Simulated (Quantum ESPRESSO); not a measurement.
# Bands by layer and vacuum level of bilayer H-MoS2, part 7 of 10

Aim: the bands that angle-resolved photoemission would see on bilayer H-MoS2, and the vacuum level.

What experiments report for this system:
- Band energy, shift of valence band maximum towards Fermi level from monolayer to bilayer: 0.15 eV (spatially resolved valence-band photoemission (XPEEM); APCVD-grown islands on graphite; 20 K; Difference between two island locations on HOPG, from angle-integrated spectra relative to Fermi level; measurement temperature not shown in the passage). “Inter-Layer Coupling Induced Valence Band Edge Shift in Mono- to Few-Layer MoS2”, 2017, pmc:5233980.
- Band energy, upper valence subband at Gamma (VB maximum), binding energy against Fermi level (approximate): 1.3 eV (ARPES; MBE-grown, nominal 1.4 ML, bilayer growth on graphene/Ir(111); 20 K; Mixed-thickness sample (1.4 ML total coverage); relative to the substrate-dependent Fermi level). “Narrow photoluminescence peak of epitaxial MoS2 on graphene/Ir(111)”, 2018, arxiv:1809.01886.
- Band energy, splitting of the two upper valence bands at Gamma (interlayer coupling of S pz): 720 meV (static ARPES, 80 eV photons; epitaxial bilayer on Ag(111); 70 K; Bilayer supported on metallic Ag(111), not freestanding). “Momentum-resolved linear dichroism in bilayer MoS2”, 2019, arxiv:1910.01848.

Quantum ESPRESSO 7.5; DFT, PBE, plane waves, ultrasoft GBRV pseudopotentials, scalar-relativistic.

So far. Step 2 (The crystal that the slab is cut from: self-consistent …): At this level the gap is 0.89 eV on the k-mesh of the self-consistent run, which can miss the band edges.

### 8. Projected DOS and spectra (continued)

The intensity has structure finer than the step of the table below, so its rows give means over 1 eV, whole bins alone (the curve runs from -16.5 to 1.45 eV). Peaks (eV: height): S K-beta -2.2: 100.0; S K-beta, E along x -3.6: 92.8; S K-beta, E along y -3.6: 92.8; S K-beta, E along z -4.2: 105, -2.1: 126; S L2,3 -12.7: 99.6.

Shapes are the site's partial DOS without matrix elements, which overweights lines from ligand s bands. Table of intensity by emission energy less the core level's binding energy, zero at the valence-band maximum; means over each step; values in % of the unpolarised maximum:

```tsv
emission energy less the core level's binding energy (eV)	S K-beta	S K-beta, E along x	S K-beta, E along y	S K-beta, E along z	S L2,3	Mo L-beta2
-15	0.743	0.687	0.687	0.855	7.09	4.67
-14	1.33	1.23	1.23	1.54	27.3	8.67
-13	2.03	1.84	1.84	2.41	81.8	14.6
-12	1.67	1.51	1.51	2.00	46.9	13.8
-11	1.41	1.37	1.37	1.49	5.52	9.05
-10	1.81	1.80	1.80	1.81	1.76	7.83
-9	2.74	2.78	2.78	2.66	0.929	9.46
-8	5.12	5.28	5.28	4.80	0.615	14.6
-7	16.1	17.0	17.0	14.1	0.705	28.2
-6	55.4	60.1	60.1	45.9	2.33	54.6
-5	74.3	74.4	74.4	74.1	5.14	76.2
-4	89.0	84.3	84.3	98.5	8.53	93.0
-3	88.4	89.0	89.0	87.1	3.59	99.6
-2	95.0	82.6	82.6	120	4.24	97.4
-1	55.1	46.0	46.0	73.2	2.02	87.7
0	15.5	12.9	12.9	20.6	0.472	50.3
```

Window up to 2.2 eV. Shell moments, by row:

```tsv
element	shell	occupied states an atom	centre of occupied part (eV)	rms width of occupied part (eV)	centre up to the window's top (eV)	rms width up to the window's top (eV)
S	3s	1.553	-11.73	3.149	-11.52	3.56
S	3p	4.063	-3.526	1.761	-2.941	2.37
Mo	5s	0.4391	-8.986	4.665	-8.382	5.17
Mo	5p	1.212	-8.909	4.889	-8.666	5.094
Mo	4d	4.979	-3.702	2.917	-2.075	3.54
```

Recipe: projected DOS times atomic cross section and asymmetry factor (unpolarised light, 54.7° from the beam), occupied states only, a Lorentzian width of 0.05 eV growing by 0.03 eV per eV of binding energy, and a resolution of 0.35 eV. Each atom is damped by exp[−depth/(λ cos θ)], θ = 60° from the normal, λ from the universal curve. Curves are cut 10 eV under the photon energy, above any shell that the free atom's threshold puts out of reach, or at the lower edge of the window: 11.2 eV at 21.2 eV, 16.5 eV at 40.8 eV, 16.5 eV at 1486.7 eV and 16.5 eV at 5950 eV. Matrix elements of the solid and inelastic losses aren't modelled, nor non-dipole terms, which matter above 3 keV.

How the area divides among the shells (%):

```tsv
shell	21.2 eV	40.8 eV	1486.7 eV	5950 eV
S 3s	0.0	8.2	32.3	60.0
S 3p	28.1	13.9	22.0	11.7
Mo 5s	0.0	0.1	1.0	3.7
Mo 5p	0.1	0.2	1.0	1.9
Mo 4d	71.8	77.7	43.8	22.7
```

Cross sections used, in Mb an electron:

```tsv
shell	21.2 eV	40.8 eV	1486.7 eV	5950 eV
S 3s	-	0.21	9.8e-4	3.4e-5
S 3p	1.1	0.14	2.5e-4	2.5e-6
Mo 5s	0.022	0.027	2.2e-4	1.5e-5
Mo 5p	0.086	0.014	7.5e-5	2.8e-6
Mo 4d	5.0	1.6	8.4e-4	8.0e-6
```

### 9. Bands by layer

The bands are solved at chosen points on the fixed potential, and their plane-wave coefficients give each state's share by layer.

File bands.in:

```
&control
  calculation = 'bands'
  prefix = 'pes'
  outdir = './tmp'
  pseudo_dir = './pp'
  verbosity = 'high'
/
&system
  ibrav = 0
  nat = 6
  ntyp = 2
  ecutwfc = 40.0
  ecutrho = 200.0
  occupations = 'smearing'
  nbnd = 34
  smearing = 'fd'
  degauss = 0.00147
/
&electrons
  conv_thr = 3.6e-08
  mixing_beta = 0.3
  electron_maxstep = 120
  mixing_mode = 'local-TF'
  diago_full_acc = .true.
/
ATOMIC_SPECIES
S 32.0600 s_pbe_v1.4.uspp.F.UPF
Mo 95.9500 mo_pbe_v1.uspp.F.UPF
CELL_PARAMETERS angstrom
 3.151543950 -0.000000000 0.000000000
 -1.575771970 2.729317120 0.000000000
 0.000000000 0.000000000 24.292296000
ATOMIC_POSITIONS crystal
S 0.333333330 0.666666670 0.691263250
Mo 0.666666670 0.333333330 0.626765480
S 0.333333330 0.666666670 0.562305040
S 0.666666670 0.333333330 0.437694960
Mo 0.333333330 0.666666670 0.373234520
S 0.666666670 0.333333330 0.308736750
K_POINTS crystal
48
 0.33333333 0.33333333 0.00000000 1
 0.31666667 0.31666667 0.00000000 1
 0.30000000 0.30000000 0.00000000 1
 0.28333333 0.28333333 0.00000000 1
 0.26666667 0.26666667 0.00000000 1
 0.25000000 0.25000000 0.00000000 1
 ! [... 40 more points ...]
 0.36666667 0.26666667 0.00000000 1
 0.35000000 0.30000000 0.00000000 1
```

Launch:

```console
$ OMP_NUM_THREADS=1 mpirun -n 4 pw.x -nk 4 -in bands.in > bands.out
```

What it wrote:

```text
[banner, memory and clock lines left out]
Program PWSCF v.7.5 starts

          URL

     Atomic positions and unit cell read from directory:
     ./tmp/pes.save/

     Message from routine setup:
     using ibrav=0 with symmetry is DISCOURAGED, use correct ibrav instead

     G-vector sticks info

     bravais-lattice index     =            0
     lattice parameter (alat)  =       5.9556  a.u.
     unit-cell volume          =    1410.0760 (a.u.)^3
     number of atoms/cell      =            6
     number of atomic types    =            2
     number of electrons       =        52.00
     number of Kohn-Sham states=           34
     kinetic-energy cutoff     =      40.0000  Ry
     charge density cutoff     =     200.0000  Ry
     Exchange-correlation= SLA  PW   PBE  PBE
                           (   1   4   3   4   0   0   0)

     celldm(1)=   5.955555  celldm(2)=   0.000000  celldm(3)=   0.000000
     celldm(4)=   0.000000  celldm(5)=   0.000000  celldm(6)=   0.000000

     crystal axes: (cart. coord. in units of alat)
               a(1) = (   1.000000  -0.000000   0.000000 )
               a(2) = (  -0.500000   0.866025   0.000000 )
               a(3) = (   0.000000   0.000000   7.708062 )

     reciprocal axes: (cart. coord. in units 2 pi/alat)
               b(1) = (  1.000000  0.577350 -0.000000 )
               b(2) = (  0.000000  1.154701 -0.000000 )
               b(3) = ( -0.000000 -0.000000  0.129734 )

     PseudoPot. # 1 for S  read from file:
     ./pp/s_pbe_v1.4.uspp.F.UPF
     Pseudo is Ultrasoft + core correction, Zval =  6.0
     Generated by new atomic code, or converted to UPF format
     Using radial grid of  907 points,  6 beta functions with:
                l(1) =   0
                l(2) =   0
                l(3) =   1
                l(4) =   1
                l(5) =   2
                l(6) =   2
     Q(r) pseudized with  8 coefficients,  rinner =    1.300   1.300   1.300
                                                       1.300   1.300

     PseudoPot. # 2 for Mo read from file:
     ./pp/mo_pbe_v1.uspp.F.UPF
     Pseudo is Ultrasoft + core correction, Zval = 14.0
     Generated by new atomic code, or converted to UPF format
     Using radial grid of  889 points,  6 beta functions with:
                l(1) =   0
                l(2) =   0
                l(3) =   1
                l(4) =   1
                l(5) =   2
                l(6) =   2
     Q(r) pseudized with  6 coefficients,  rinner =    1.000   1.000   1.000
                                                       1.000   1.000

     atomic species   valence    mass     pseudopotential
     S                 6.00    32.06000     S ( 1.00)
     Mo               14.00    95.95000     Mo( 1.00)

     12 Sym. Ops., with inversion, found

                                    s                        frac. trans.

      isym =  1     identity

 cryst.   s( 1) = (     1          0          0      )
                  (     0          1          0      )
                  (     0          0          1      )

 cart.    s( 1) = (  1.0000000 -0.0000000  0.0000000 )
                  (  0.0000000  1.0000000  0.0000000 )
                  (  0.0000000  0.0000000  1.0000000 )

      isym =  2     180 deg rotation - cart. axis [1,0,0]

 cryst.   s( 2) = (     1          0          0      )
                  (    -1         -1          0      )
                  (     0          0         -1      )

 cart.    s( 2) = (  1.0000000 -0.0000000  0.0000000 )
                  (  0.0000000 -1.0000000  0.0000000 )
                  (  0.0000000  0.0000000 -1.0000000 )

      isym =  3     120 deg rotation - cryst. axis [0,0,1]

 cryst.   s( 3) = (     0          1          0      )
                  (    -1         -1          0      )
                  (     0          0          1      )

 cart.    s( 3) = ( -0.5000000 -0.8660254  0.0000000 )
                  (  0.8660254 -0.5000000  0.0000000 )
                  (  0.0000000  0.0000000  1.0000000 )

      isym =  4     120 deg rotation - cryst. axis [0,0,-1]

 cryst.   s( 4) = (    -1         -1          0      )
                  (     1          0          0      )
                  (     0          0          1      )

 cart.    s( 4) = ( -0.5000000  0.8660254  0.0000000 )
                  ( -0.8660254 -0.5000000  0.0000000 )
                  (  0.0000000  0.0000000  1.0000000 )

      isym =  5     180 deg rotation - cryst. axis [0,1,0]

 cryst.   s( 5) = (    -1         -1          0      )
[...]
cart.    s( 5) = ( -0.5000000 -0.8660254  0.0000000 )
[...]
isym =  6     180 deg rotation - cryst. axis [1,1,0]

 cryst.   s( 6) = (     0          1          0      )
[...]
cart.    s( 6) = ( -0.5000000  0.8660254  0.0000000 )
[...]
isym =  7     inversion

 cryst.   s( 7) = (    -1          0          0      )
[...]
cart.    s( 7) = ( -1.0000000  0.0000000  0.0000000 )
[...]
isym =  8     inv. 180 deg rotation - cart. axis [1,0,0]

 cryst.   s( 8) = (    -1          0          0      )
[...]
cart.    s( 8) = ( -1.0000000  0.0000000  0.0000000 )
[...]
isym =  9     inv. 120 deg rotation - cryst. axis [0,0,1]

 cryst.   s( 9) = (     0         -1          0      )
[...]
cart.    s( 9) = (  0.5000000  0.8660254  0.0000000 )
[...]
isym = 10     inv. 120 deg rotation - cryst. axis [0,0,-1]

 cryst.   s(10) = (     1          1          0      )
[...]
cart.    s(10) = (  0.5000000 -0.8660254  0.0000000 )
[...]
isym = 11     inv. 180 deg rotation - cryst. axis [0,1,0]

 cryst.   s(11) = (     1          1          0      )
                  (     0         -1          0      )
                  (     0          0          1      )

 cart.    s(11) = (  0.5000000  0.8660254  0.0000000 )
                  (  0.8660254 -0.5000000  0.0000000 )
                  (  0.0000000  0.0000000  1.0000000 )

      isym = 12     inv. 180 deg rotation - cryst. axis [1,1,0]

 cryst.   s(12) = (     0         -1          0      )
                  (    -1          0          0      )
                  (     0          0          1      )

 cart.    s(12) = (  0.5000000 -0.8660254  0.0000000 )
                  ( -0.8660254 -0.5000000  0.0000000 )
                  (  0.0000000  0.0000000  1.0000000 )

   Cartesian axes

     site n.     atom                  positions (alat units)
         1        S      tau(   1) = (  -0.0000000   0.5773503   5.3283000  )
[...]
k(    3) = (   0.3000000   0.5196152   0.0000000), wk =   0.0416667
        k(    4) = (   0.2833333   0.4907477   0.0000000), wk =   0.0416667
        k(    5) = (   0.2666667   0.4618802   0.0000000), wk =   0.0416667
        k(    6) = (   0.2500000   0.4330127   0.0000000), wk =   0.0416667
        k(    7) = (   0.2333333   0.4041452   0.0000000), wk =   0.0416667
        k(    8) = (   0.2166667   0.3752777   0.0000000), wk =   0.0416667
        k(    9) = (   0.2000000   0.3464102   0.0000000), wk =   0.0416667
        k(   10) = (   0.1833333   0.3175426   0.0000000), wk =   0.0416667
        k(   11) = (   0.1666667   0.2886751   0.0000000), wk =   0.0416667
        k(   12) = (   0.1500000   0.2598076   0.0000000), wk =   0.0416667
        k(   13) = (   0.1333333   0.2309401   0.0000000), wk =   0.0416667
        k(   14) = (   0.1166667   0.2020726   0.0000000), wk =   0.0416667
        k(   15) = (   0.1000000   0.1732051   0.0000000), wk =   0.0416667
        k(   16) = (   0.0833333   0.1443376   0.0000000), wk =   0.0416667
[...]
cryst. coord.
[...]
k(   41) = (   0.4666667   0.0666667   0.0000000), wk =   0.0416667
        k(   42) = (   0.4500000   0.1000000   0.0000000), wk =   0.0416667
        k(   43) = (   0.4333333   0.1333333   0.0000000), wk =   0.0416667
        k(   44) = (   0.4166667   0.1666667   0.0000000), wk =   0.0416667
        k(   45) = (   0.4000000   0.2000000   0.0000000), wk =   0.0416667
        k(   46) = (   0.3833333   0.2333333   0.0000000), wk =   0.0416667
        k(   47) = (   0.3666667   0.2666667   0.0000000), wk =   0.0416667
        k(   48) = (   0.3500000   0.3000000   0.0000000), wk =   0.0416667

     Dense  grid:    67533 G-vectors     FFT dimensions: (  27,  27, 216)

     Smooth grid:    47927 G-vectors     FFT dimensions: (  24,  24, 192)

     Dynamical RAM for                 wfc:       3.13 MB

     Dynamical RAM for     wfc (w. buffer):       3.13 MB

     Dynamical RAM for           str. fact:       2.06 MB

     Dynamical RAM for           local pot:       0.00 MB

     Dynamical RAM for          nlocal pot:       9.93 MB

     Dynamical RAM for                qrad:       2.27 MB

     Dynamical RAM for          rho,v,vnew:       6.70 MB

     Dynamical RAM for           G-vectors:       4.23 MB

     Dynamical RAM for          h,s,v(r/c):       0.21 MB

     Dynamical RAM for          <psi|beta>:       0.06 MB

     Dynamical RAM for                 psi:       6.25 MB

     Dynamical RAM for                hpsi:       6.25 MB

     Dynamical RAM for                spsi:       6.25 MB

     Dynamical RAM for      wfcinit/wfcrot:       6.28 MB

     Dynamical RAM for           addusdens:      49.72 MB

     The potential is recalculated from file :
     ./tmp/pes.save/charge-density

     negative rho (up, down):  2.886E-03 0.000E+00
     Starting wfcs are   42 randomized atomic wfcs

     Band Structure Calculation
     Davidson diagonalization with overlap

     Computing kpt #:     1  of    12 on this pool

     Computing kpt #:     2  of    12 on this pool

     Computing kpt #:     3  of    12 on this pool

     Computing kpt #:     4  of    12 on this pool

     Computing kpt #:     5  of    12 on this pool

     Computing kpt #:     6  of    12 on this pool

     Computing kpt #:     7  of    12 on this pool

     Computing kpt #:     8  of    12 on this pool

     Computing kpt #:     9  of    12 on this pool

     Computing kpt #:    10  of    12 on this pool

     Computing kpt #:    11  of    12 on this pool

     Computing kpt #:    12  of    12 on this pool

     ethr =  6.92E-11,  avg # of iterations = 28.7

     End of band structure calculation

          k = 0.3333 0.5774 0.0000 (  6132 PWs)   bands (ev):

   -58.4083 -58.4083 -32.6767 -32.6767 -32.6303 -32.6303 -32.5157 -32.5157
    -9.5526  -9.5526  -9.5129  -9.5129  -3.1491  -3.0650  -2.2999  -2.2999
    -1.8028  -1.6716  -1.2197  -1.2197  -0.5435  -0.5435   0.2306   0.2306
     2.3489   2.4338   4.1826   4.1826   5.1540   5.6741   5.9988   5.9988
     7.3852   7.3852

          k = 0.3167 0.5485 0.0000 (  6108 PWs)   bands (ev):

   -58.4085 -58.4085 -32.6832 -32.6831 -32.6216 -32.6216 -32.5160 -32.5160
    -9.5738  -9.5531  -9.5210  -9.5167  -3.1296  -3.0464  -2.4021  -2.3599
    -1.6876  -1.6215  -1.2257  -1.1687  -0.6237  -0.4960   0.1952   0.3129
     2.3190   2.4035   4.2111   4.2250   5.1675   5.6814   5.9394   5.9945
     7.3208   7.4147

          k = 0.3000 0.5196 0.0000 (  6092 PWs)   bands (ev):

   -58.4091 -58.4091 -32.6938 -32.6938 -32.6039 -32.6039 -32.5172 -32.5172
    -9.6181  -9.5797  -9.5434  -9.5295  -3.0696  -2.9885  -2.5684  -2.4881
    -1.5114  -1.4670  -1.2266  -1.0615  -0.7179  -0.4969   0.2288   0.4249
     2.2345   2.3161   4.2932   4.3342   5.1992   5.6909   5.8153   5.9353
     7.2301   7.4118

          k = 0.2833 0.4907 0.0000 (  6060 PWs)   bands (ev):

   -58.4101 -58.4101 -32.7018 -32.7018 -32.5835 -32.5835 -32.5192 -32.5192
    -9.6881  -9.6351  -9.5802  -9.5520  -2.9700  -2.8896  -2.7092  -2.6108
    -1.4046  -1.2982  -1.1622  -0.9146  -0.8019  -0.5350   0.3279   0.5529
     2.1151   2.1902   4.3923   4.4833   5.2324   5.6544   5.6640   5.8482
     7.1251   7.3841

          k = 0.2667 0.4619 0.0000 (  6060 PWs)   bands (ev):

[...]
7.0202   7.3395

          k = 0.2500 0.4330 0.0000 (  6060 PWs)   bands (ev):

[...]
6.9281   7.2850

          k = 0.2333 0.4041 0.0000 (  6038 PWs)   bands (ev):

[...]
6.8547   7.2234

          k = 0.2167 0.3753 0.0000 (  6024 PWs)   bands (ev):

[...]
6.7948   7.1513

          k = 0.2000 0.3464 0.0000 (  6012 PWs)   bands (ev):

[...]
6.7353   7.0611

          k = 0.1833 0.3175 0.0000 (  6028 PWs)   bands (ev):

[...]
6.6612   6.9451

          k = 0.1667 0.2887 0.0000 (  6016 PWs)   bands (ev):

[...]
6.5620   6.7994

          k = 0.1500 0.2598 0.0000 (  6008 PWs)   bands (ev):

[...]
6.4338   6.6249

          k = 0.1333 0.2309 0.0000 (  6002 PWs)   bands (ev):

[...]
6.2793   6.4273

          k = 0.1167 0.2021 0.0000 (  5996 PWs)   bands (ev):

[...]
6.1057   6.2155

          k = 0.1000 0.1732 0.0000 (  5998 PWs)   bands (ev):

[...]
k = 0.0833 0.1443 0.0000 (  5976 PWs)   bands (ev):

[...]
k = 0.4667 0.3464 0.0000 (  6048 PWs)   bands (ev):

[...]
6.6692   6.7042

          k = 0.4500 0.3753 0.0000 (  6056 PWs)   bands (ev):

[...]
6.5523   6.7880

          k = 0.4333 0.4041 0.0000 (  6060 PWs)   bands (ev):

[...]
6.5633   6.9335

          k = 0.4167 0.4330 0.0000 (  6054 PWs)   bands (ev):

[...]
6.7203   7.0862

          k = 0.4000 0.4619 0.0000 (  6072 PWs)   bands (ev):

[...]
6.8972   7.2257

          k = 0.3833 0.4907 0.0000 (  6064 PWs)   bands (ev):

[...]
7.0655   7.3338

          k = 0.3667 0.5196 0.0000 (  6096 PWs)   bands (ev):

   -58.4089 -58.4089 -32.6992 -32.6992 -32.6004 -32.6004 -32.5169 -32.5169
    -9.6033  -9.5711  -9.5374  -9.5281  -3.0799  -3.0018  -2.5911  -2.5201
    -1.6436  -1.5265  -1.0803  -0.9821  -0.6797  -0.4989   0.2048   0.3970
     2.2576   2.3450   4.2934   4.3124   5.2281   5.7212   5.8816   5.9075
     7.2091   7.3979

          k = 0.3500 0.5485 0.0000 (  6102 PWs)   bands (ev):

   -58.4085 -58.4085 -32.6841 -32.6841 -32.6209 -32.6209 -32.5160 -32.5160
    -9.5713  -9.5526  -9.5201  -9.5165  -3.1308  -3.0481  -2.3995  -2.3707
    -1.6905  -1.6458  -1.1919  -1.1690  -0.6164  -0.4993   0.1933   0.3078
     2.3223   2.4076   4.2117   4.2208   5.1712   5.6852   5.9547   5.9846
     7.3173   7.4137

     XML data file, pseudopotentials, collected wavefunctions

                                        0.00s GPU  (     388 calls)
```

Elapsed: 16 s, on 4 MPI ranks of AMD EPYC 9R45, shared host.

(Part 7 of 10 ends here.)

[Logs are printed without paths, hosts, clocks, repeated set-up lines and the standing remarks that a program may print on its own settings, such as how far it seeks lower states.]

[Hosts, paths, dates, database ids (printed as entryN), source tags and the programs' standing remarks are cut or masked in the printed files.]

[Maps of the electrostatic potential energy from the unnamed code leave out the sawtooth potential of an applied field or a dipole correction, so their vacuum need not be flat; work functions include it.]
